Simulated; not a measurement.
# Deformation potentials of Cs2CoAgF6 (Fm-3m) by GW, part 2 of 3

Aim: how the gap of Cs2CoAgF6 (Fm-3m) follows strain, by a semilocal functional, a hybrid and G0W0.

A semilocal functional, HSE06 and G0W0, plane waves, PAW. Known limits of the many-body steps: not at the basis limit; no spin polarisation; d shell near the gap, gap tends to lie low; d states lean on the start; no spin-orbit coupling; coarse k mesh.

So far. Step 10 (Hydrostatic -4.0 %: HSE06): The gap stands +2.89 eV against PBE, and the valence top moves to (0.500, 0.500, 0.500). Step 12 (Hydrostatic -3.0 %: PBE): The gap is indirect, with the least direct gap 0.05 eV higher.

In doubt: one-shot GW on d or f shells is unsure (steps 13, 17, 21), so the values of those runs are not to be relied on.

## 13. Hydrostatic -3.0 %: G0W0

This step: G0W0 on PBE, plane waves, PAW; PAW set soft_1.

File input.yaml:

```yaml
crystal:
  lattice:
    - [0.0, 4.3387801838, 4.3387801838]
    - [4.3387801838, 0.0, 4.3387801838]
    - [4.3387801838, 4.3387801838, 0.0]
  atoms:
    - { symbol: Cs, position: [0.25, 0.25, 0.25] }
    - { symbol: Cs, position: [0.75, 0.75, 0.75] }
    - { symbol: Co, position: [0.0, 0.0, 0.0] }
    - { symbol: Ag, position: [0.5, 0.5, 0.5] }
    - { symbol: F, position: [0.2176538667, 0.2176538667, 0.7823461333] }
    - { symbol: F, position: [0.2176538667, 0.7823461333, 0.7823461333] }
    - { symbol: F, position: [0.7823461333, 0.7823461333, 0.2176538667] }
    - { symbol: F, position: [0.2176538667, 0.7823461333, 0.2176538667] }
    - { symbol: F, position: [0.7823461333, 0.2176538667, 0.7823461333] }
    - { symbol: F, position: [0.7823461333, 0.2176538667, 0.2176538667] }
kpoints:
  mp_grid: { grid: [2, 2, 2] }
hamiltonian:
  xc: pbe
  pseudopotentials: { kind: paw, paw: { folder: soft_1 } }
scf:
  occupations: { method: fixed }
gw:
  n_empty_bands: 673
  ecut_chi: 140
  qp_bands: [v3, c3]
  qp_kpoints: band_edges
  screening: { model: contour_deformation }
```

Started as:

```bash
$ dft run input.yaml --threads 2 --pin off --max-ram 92160MiB --backend cuda --events-out ev --progress --plain --runs-dir out --devices 1 --max-vram 13GiB
```

The job ended after 20 s (1 × NVIDIA H100 80GB HBM3 (shared by 6 runs) with 2 threads of AMD EPYC 7R13 (Zen 3), shared host; peak memory 1.5 GiB).

This step gave:

```yaml
bands_summed: 721
rpa_eps_infinity_on_this_mesh_eigenvalues: 3.787, 3.787, 3.787
plane_waves_in_the_screening_matrix: 609
g0w0_gap_on_the_mesh: 2.778 eV
k_of_the_valence_top: 0, 0, 0
k_of_the_conduction_bottom: 0, -0.5, -0.5
starting_gap_on_the_mesh: 0.9134 eV
least_direct_g0w0_gap_on_the_computed_points: 2.786 eV
```

The gap on the mesh goes from 0.91 eV to 2.78 eV, a correction of +1.87 eV. The program marks an edge row as in doubt. Between the two edge states, bare exchange in place of the xc potential would open the gap by 17.02 eV, and correlation takes back 15.15 eV.

## 14. Hydrostatic -3.0 %: HSE06

This step: DFT, HSE06, plane waves, PAW; PAW set soft_1.

Edit input.yaml of step 13 so:

```diff
@@ -17,5 +17,14 @@
 kpoints:
-  mp_grid: { grid: [2, 2, 2] }
+  mp_grid: { grid: [4, 4, 4] }
+  band_path:
+    path:
+      - [0.0, 0.0, 0.0]
+      - [0.5, 0.0, 0.5]
+      - [0.625, 0.25, 0.625]
+      - [0.375, 0.375, 0.75]
+      - [0.5, 0.5, 0.5]
+      - [0.5, 0.25, 0.75]
+    npoints: 1
 hamiltonian:
-  xc: pbe
+  xc: hse06
   pseudopotentials: { kind: paw, paw: { folder: soft_1 } }
@@ -23,7 +32,4 @@
   occupations: { method: fixed }
-gw:
-  n_empty_bands: 673
-  ecut_chi: 140
-  qp_bands: [v3, c3]
-  qp_kpoints: band_edges
-  screening: { model: contour_deformation }
+  n_extra_bands: 7
+output:
+  eigenvalues: true
```

Wall time 43 s (1 × NVIDIA H100 80GB HBM3 (shared by 6 runs) with 2 threads); peak memory 1.5 GiB.

This step gave:

* gap: 3.950 eV
* valence top at: L
* conduction bottom at: X
* least direct gap: 4.319 eV

The gap stands +3.04 eV against PBE, and the valence top moves to (0.500, 0.500, 0.500).

## 15. Uniaxial along z -1.0 %: relaxing the ions

This step: DFT, PBE, plane waves, PAW; PAW set soft_1.

The cell differs from the one that the last finished run ended in (a 6.136 → 6.294 Å, b 6.136 → 6.294 Å, c 6.136 → 6.326 Å, γ 60.0 → 60.3°).

File input.yaml:

```yaml
crystal:
  lattice:
    - [0.0, 4.4729692616, 4.428239569]
    - [4.4729692616, 0.0, 4.428239569]
    - [4.4729692616, 4.4729692616, 0.0]
  atoms:
    - { symbol: Cs, position: [0.25, 0.25, 0.25] }
    - { symbol: Cs, position: [0.75, 0.75, 0.75] }
    - { symbol: Co, position: [0.0, 0.0, 0.0] }
    - { symbol: Ag, position: [0.5, 0.5, 0.5] }
    - { symbol: F, position: [0.212751416, 0.212751416, 0.787248584] }
    - { symbol: F, position: [0.212751416, 0.787248584, 0.787248584] }
    - { symbol: F, position: [0.787248584, 0.787248584, 0.212751416] }
    - { symbol: F, position: [0.212751416, 0.787248584, 0.212751416] }
    - { symbol: F, position: [0.787248584, 0.212751416, 0.787248584] }
    - { symbol: F, position: [0.787248584, 0.212751416, 0.212751416] }
kpoints:
  mp_grid: { grid: [4, 4, 4] }
hamiltonian:
  xc: pbe
  pseudopotentials: { kind: paw, paw: { folder: soft_1 } }
scf:
  occupations: { method: fermi_dirac, width: 0.02 }
relax:
  f_tol: 0.01
```

Elapsed: 18 s, on 1 × NVIDIA H100 80GB HBM3 (shared by 6 runs) with 2 threads; peak memory 0.98 GiB; 15 s of CPU time.

The steps of the relaxation:

| step | energy less that of the first step (eV) | largest force component (eV/Å) |
| --- | --- | --- |
| 1 | 0.0000 | 0.2094 |
| 2 | -0.0021 | 0.1383 |
| 3 | -0.0039 | 0.0073 |
| 4 | -0.0039 | 0.0076 |

Forces are held to the 16 operations that the run works with; a distortion that breaks them can't arise in this run.

The atoms that moved most (Å):

| atom | dx | dy | dz | length |
| --- | --- | --- | --- | --- |
| F5 | 0.000 | 0.000 | 0.019 | 0.019 |
| F7 | 0.000 | 0.000 | -0.019 | 0.019 |

## 16. Uniaxial along z -1.0 %: PBE

File input.yaml:

```yaml
crystal:
  lattice:
    - [0.0, 4.4729692616, 4.428239569]
    - [4.4729692616, 0.0, 4.428239569]
    - [4.4729692616, 4.4729692616, 0.0]
  atoms:
    - { symbol: Cs, position: [0.25, 0.25, 0.25] }
    - { symbol: Cs, position: [0.75, 0.75, 0.75] }
    - { symbol: Co, position: [0.0, 0.0, 0.0] }
    - { symbol: Ag, position: [0.5, 0.5, 0.5] }
    - { symbol: F, position: [0.2148462074, 0.2148462074, 0.7851537926] }
    - { symbol: F, position: [0.2125183353, 0.7874816647, 0.7874816647] }
    - { symbol: F, position: [0.7851537926, 0.7851537926, 0.2148462074] }
    - { symbol: F, position: [0.2125183353, 0.7874816647, 0.2125183353] }
    - { symbol: F, position: [0.7874816647, 0.2125183353, 0.7874816647] }
    - { symbol: F, position: [0.7874816647, 0.2125183353, 0.2125183353] }
kpoints:
  mp_grid: { grid: [4, 4, 4] }
  band_path:
    path:
      - [0.0, 0.0, 0.0]
      - [0.5, 0.0, 0.5]
      - [0.625, 0.25, 0.625]
      - [0.375, 0.375, 0.75]
      - [0.5, 0.5, 0.5]
      - [0.5, 0.25, 0.75]
    npoints: 1
hamiltonian:
  xc: pbe
  pseudopotentials: { kind: paw, paw: { folder: soft_1 } }
scf:
  occupations: { method: fermi_dirac, width: 0.02 }
  n_extra_bands: 7
output:
  eigenvalues: true
  forces: true
  stress: true
  write_density: true
  write_potential: true
  elf: true
  volumetric_format: npy
```

Run time: 15 s. Hardware: 1 × NVIDIA H100 80GB HBM3 (shared by 6 runs) with 2 threads; peak memory 1 GiB.

Numbers from this step:

```
pressure             : -1.098 GPa
gap                  : 0.8300 eV
valence top at       : Γ
conduction bottom at : k = (-0.500, -0.500, 0.000)
least direct gap     : 0.8612 eV
```

The gap is indirect, with the least direct gap 0.03 eV higher.

## 17. Uniaxial along z -1.0 %: G0W0

This step: G0W0 on PBE, plane waves, PAW; PAW set soft_1.

input.yaml, the sections that differ from step 16:

```yaml
kpoints:
  mp_grid: { grid: [2, 2, 2] }
scf:
  occupations: { method: fixed }
gw:
  n_empty_bands: 673
  ecut_chi: 140
  qp_bands: [v3, c3]
  qp_kpoints: band_edges
  screening: { model: contour_deformation }
# crystal, hamiltonian: as in step 16
# output: removed
```

Wall time 22 s (1 × NVIDIA H100 80GB HBM3 (shared by 6 runs) with 2 threads); peak memory 1.7 GiB; 14 s of CPU time.

Numbers from this step:

| Quantity | Value |
| --- | --- |
| bands summed | 721 |
| RPA ε∞ on this mesh (eigenvalues) | 3.196, 3.196, 3.259 |
| plane waves in the screening matrix | 645 |
| G0W0 gap on the mesh | 2.939 eV |
| k of the valence top | 0, 0, 0 |
| k of the conduction bottom | -0.5, -0.5, 0 |
| starting gap on the mesh | 0.8337 eV |
| least direct G0W0 gap on the computed points | 2.942 eV |

The gap on the mesh goes from 0.83 eV to 2.94 eV, a correction of +2.10 eV. Between the two edge states, bare exchange in place of the xc potential would open the gap by 17.00 eV, and correlation takes back 14.89 eV.

## 18. Uniaxial along z -1.0 %: HSE06

This step: DFT, HSE06, plane waves, PAW; PAW set soft_1.

Edit input.yaml of step 17 so:

```diff
@@ -17,5 +17,14 @@
 kpoints:
-  mp_grid: { grid: [2, 2, 2] }
+  mp_grid: { grid: [4, 4, 4] }
+  band_path:
+    path:
+      - [0.0, 0.0, 0.0]
+      - [0.5, 0.0, 0.5]
+      - [0.625, 0.25, 0.625]
+      - [0.375, 0.375, 0.75]
+      - [0.5, 0.5, 0.5]
+      - [0.5, 0.25, 0.75]
+    npoints: 1
 hamiltonian:
-  xc: pbe
+  xc: hse06
   pseudopotentials: { kind: paw, paw: { folder: soft_1 } }
@@ -23,7 +32,4 @@
   occupations: { method: fixed }
-gw:
-  n_empty_bands: 673
-  ecut_chi: 140
-  qp_bands: [v3, c3]
-  qp_kpoints: band_edges
-  screening: { model: contour_deformation }
+  n_extra_bands: 7
+output:
+  eigenvalues: true
```

It took 64 s on 1 × NVIDIA H100 80GB HBM3 (shared by 6 runs) with 2 threads; peak memory 1.5 GiB.

Numbers from this step:

```
gap                  : 4.279 eV
valence top at       : L
conduction bottom at : k = (-0.500, -0.500, 0.000)
least direct gap     : 4.559 eV
```

The gap stands +3.45 eV against PBE, and the valence top moves to (0.500, 0.500, 0.500).

## 19. Biaxial in xy -1.5 %: relaxing the ions

This step: DFT, PBE, plane waves, PAW; PAW set soft_1.

The cell differs from the one that the last finished run ended in (a 6.294 → 6.278 Å, b 6.294 → 6.278 Å, c 6.326 → 6.231 Å, α 59.8 → 60.3°, β 59.8 → 60.3°, γ 60.3 → 59.5°).

File input.yaml:

```yaml
crystal:
  lattice:
    - [0.0, 4.4058747227, 4.4729692616]
    - [4.4058747227, 0.0, 4.4729692616]
    - [4.4058747227, 4.4058747227, 0.0]
  atoms:
    - { symbol: Cs, position: [0.25, 0.25, 0.25] }
    - { symbol: Cs, position: [0.75, 0.75, 0.75] }
    - { symbol: Co, position: [0.0, 0.0, 0.0] }
    - { symbol: Ag, position: [0.5, 0.5, 0.5] }
    - { symbol: F, position: [0.212751416, 0.212751416, 0.787248584] }
    - { symbol: F, position: [0.212751416, 0.787248584, 0.787248584] }
    - { symbol: F, position: [0.787248584, 0.787248584, 0.212751416] }
    - { symbol: F, position: [0.212751416, 0.787248584, 0.212751416] }
    - { symbol: F, position: [0.787248584, 0.212751416, 0.787248584] }
    - { symbol: F, position: [0.787248584, 0.212751416, 0.212751416] }
kpoints:
  mp_grid: { grid: [4, 4, 4] }
hamiltonian:
  xc: pbe
  pseudopotentials: { kind: paw, paw: { folder: soft_1 } }
scf:
  occupations: { method: fermi_dirac, width: 0.02 }
relax:
  f_tol: 0.01
```

Wall time 18 s (1 × NVIDIA H100 80GB HBM3 (shared by 6 runs) with 2 threads); peak memory 0.97 GiB; 20 s of CPU time.

The steps of the relaxation:

| step | energy less that of the first step (eV) | largest force component (eV/Å) |
| --- | --- | --- |
| 1 | 0.0000 | 0.3277 |
| 2 | -0.0095 | 0.1999 |
| 3 | -0.0159 | 0.0130 |
| 4 | -0.0160 | 0.0040 |

The run keeps the 16 symmetry operations that it works with, so distortions that break them were not tested.

The atoms that moved most (Å):

| atom | dx | dy | dz | length |
| --- | --- | --- | --- | --- |
| F6 | -0.025 | 0.000 | 0.000 | 0.025 |
| F9 | 0.000 | -0.025 | 0.000 | 0.025 |
| F10 | 0.025 | 0.000 | 0.000 | 0.025 |
| F8 | 0.000 | 0.025 | 0.000 | 0.025 |
| F5 | 0.000 | 0.000 | -0.006 | 0.006 |
| F7 | 0.000 | 0.000 | 0.006 | 0.006 |

## 20. Biaxial in xy -1.5 %: PBE

File input.yaml:

```yaml
crystal:
  lattice:
    - [0.0, 4.4058747227, 4.4729692616]
    - [4.4058747227, 0.0, 4.4729692616]
    - [4.4058747227, 4.4058747227, 0.0]
  atoms:
    - { symbol: Cs, position: [0.25, 0.25, 0.25] }
    - { symbol: Cs, position: [0.75, 0.75, 0.75] }
    - { symbol: Co, position: [0.0, 0.0, 0.0] }
    - { symbol: Ag, position: [0.5, 0.5, 0.5] }
    - { symbol: F, position: [0.2120307426, 0.2120307426, 0.7879692574] }
    - { symbol: F, position: [0.2156452706, 0.7843547294, 0.7843547294] }
    - { symbol: F, position: [0.7879692574, 0.7879692574, 0.2120307426] }
    - { symbol: F, position: [0.2156452706, 0.7843547294, 0.2156452706] }
    - { symbol: F, position: [0.7843547294, 0.2156452706, 0.7843547294] }
    - { symbol: F, position: [0.7843547294, 0.2156452706, 0.2156452706] }
kpoints:
  mp_grid: { grid: [4, 4, 4] }
  band_path:
    path:
      - [0.0, 0.0, 0.0]
      - [0.5, 0.0, 0.5]
      - [0.625, 0.25, 0.625]
      - [0.375, 0.375, 0.75]
      - [0.5, 0.5, 0.5]
      - [0.5, 0.25, 0.75]
    npoints: 1
hamiltonian:
  xc: pbe
  pseudopotentials: { kind: paw, paw: { folder: soft_1 } }
scf:
  occupations: { method: fermi_dirac, width: 0.02 }
  n_extra_bands: 7
output:
  eigenvalues: true
  forces: true
  stress: true
```

The job ended after 7.6 s (1 × NVIDIA H100 80GB HBM3 (shared by 6 runs) with 2 threads; peak memory 0.98 GiB; 6.6 s of CPU time).

This step gave:

- pressure: -0.3610 GPa
- gap: 0.8491 eV
- valence top at: Γ
- conduction bottom at: X
- least direct gap: 0.8808 eV

The gap is indirect, with the least direct gap 0.03 eV higher.

## 21. Biaxial in xy -1.5 %: G0W0

This step: G0W0 on PBE, plane waves, PAW; PAW set soft_1.

input.yaml, the sections that differ from step 20:

```yaml
kpoints:
  mp_grid: { grid: [2, 2, 2] }
scf:
  occupations: { method: fixed }
gw:
  n_empty_bands: 673
  ecut_chi: 140
  qp_bands: [v3, c3]
  qp_kpoints: band_edges
  screening: { model: contour_deformation }
# crystal, hamiltonian: as in step 20
# output: removed
```

Elapsed: 16 s, on 1 × NVIDIA H100 80GB HBM3 (shared by 6 runs) with 2 threads; peak memory 1.6 GiB.

This step gave:

- bands summed: 721
- RPA ε∞ on this mesh (eigenvalues): 3.259, 3.378, 3.378
- plane waves in the screening matrix: 645
- G0W0 gap on the mesh: 2.901 eV
- k of the valence top: 0, 0, 0
- k of the conduction bottom: 0, -0.5, -0.5
- starting gap on the mesh: 0.8533 eV
- least direct G0W0 gap on the computed points: 2.905 eV

The gap on the mesh goes from 0.85 eV to 2.90 eV, a correction of +2.05 eV. Between the two edge states, bare exchange in place of the xc potential would open the gap by 17.02 eV, and correlation takes back 14.97 eV.

## 22. Biaxial in xy -1.5 %: HSE06

This step: DFT, HSE06, plane waves, PAW; PAW set soft_1.

Edit input.yaml of step 21 so:

```diff
@@ -17,5 +17,14 @@
 kpoints:
-  mp_grid: { grid: [2, 2, 2] }
+  mp_grid: { grid: [4, 4, 4] }
+  band_path:
+    path:
+      - [0.0, 0.0, 0.0]
+      - [0.5, 0.0, 0.5]
+      - [0.625, 0.25, 0.625]
+      - [0.375, 0.375, 0.75]
+      - [0.5, 0.5, 0.5]
+      - [0.5, 0.25, 0.75]
+    npoints: 1
 hamiltonian:
-  xc: pbe
+  xc: hse06
   pseudopotentials: { kind: paw, paw: { folder: soft_1 } }
@@ -23,7 +32,4 @@
   occupations: { method: fixed }
-gw:
-  n_empty_bands: 673
-  ecut_chi: 140
-  qp_bands: [v3, c3]
-  qp_kpoints: band_edges
-  screening: { model: contour_deformation }
+  n_extra_bands: 7
+output:
+  eigenvalues: true
```

Wall time 67 s (1 × NVIDIA H100 80GB HBM3 (shared by 6 runs) with 2 threads); peak memory 1.6 GiB; 85 s of CPU time.

Numbers from this step:

```
gap                  : 4.158 eV
valence top at       : L
conduction bottom at : X
least direct gap     : 4.545 eV
```

The gap stands +3.31 eV against PBE, and the valence top moves to (0.500, 0.500, 0.500).

## 23. Uniaxial along x +2.0 %: relaxing the ions

This step: DFT, PBE, plane waves, PAW; PAW set soft_1.

The cell differs from the one that the last finished run ended in (a 6.278 → 6.326 Å, b 6.278 → 6.389 Å, c 6.231 → 6.389 Å, α 60.3 → 59.3°, γ 59.5 → 60.3°).

File input.yaml:

```yaml
crystal:
  lattice:
    - [0.0, 4.4729692616, 4.4729692616]
    - [4.5624286468, 0.0, 4.4729692616]
    - [4.5624286468, 4.4729692616, 0.0]
  atoms:
    - { symbol: Cs, position: [0.25, 0.25, 0.25] }
    - { symbol: Cs, position: [0.75, 0.75, 0.75] }
    - { symbol: Co, position: [0.0, 0.0, 0.0] }
    - { symbol: Ag, position: [0.5, 0.5, 0.5] }
    - { symbol: F, position: [0.212751416, 0.212751416, 0.787248584] }
    - { symbol: F, position: [0.212751416, 0.787248584, 0.787248584] }
    - { symbol: F, position: [0.787248584, 0.787248584, 0.212751416] }
    - { symbol: F, position: [0.212751416, 0.787248584, 0.212751416] }
    - { symbol: F, position: [0.787248584, 0.212751416, 0.787248584] }
    - { symbol: F, position: [0.787248584, 0.212751416, 0.212751416] }
kpoints:
  mp_grid: { grid: [4, 4, 4] }
hamiltonian:
  xc: pbe
  pseudopotentials: { kind: paw, paw: { folder: soft_1 } }
scf:
  occupations: { method: fermi_dirac, width: 0.02 }
relax:
  f_tol: 0.01
```

Run time: 15 s. Hardware: 1 × NVIDIA H100 80GB HBM3 (shared by 6 runs) with 2 threads; peak memory 0.99 GiB.

Relaxation path:

| step | energy less that of the first step (eV) | largest force component (eV/Å) |
| --- | --- | --- |
| 1 | 0.0000 | 0.3501 |
| 2 | -0.0076 | 0.2444 |
| 3 | -0.0143 | 0.0378 |
| 4 | -0.0145 | 0.0020 |

The run keeps the 16 symmetry operations that it works with, so distortions that break them were not tested.

The atoms that moved most (Å):

| atom | dx | dy | dz | length |
| --- | --- | --- | --- | --- |
| F6 | 0.039 | 0.000 | 0.000 | 0.039 |
| F10 | -0.039 | 0.000 | 0.000 | 0.039 |

(Continued in part 3 of 3.)

[Paths, hosts, dates, memory and timing lines, banners, echoed tables and standing remarks are left out of the program output.]

[Logs are printed without paths, hosts, clocks, repeated set-up lines and the standing remarks that a program may print on its own settings, such as how far it seeks lower states.]

[Runs of the session that timed out or met a known fault of the program may be left out.]

[Cells called generated may have been cut or substituted from an entry of the Crystallography Open Database or the Materials Project.]

[Hosts, paths, dates, database ids (printed as entryN), source tags and the programs' standing remarks are cut or masked in the printed files.]
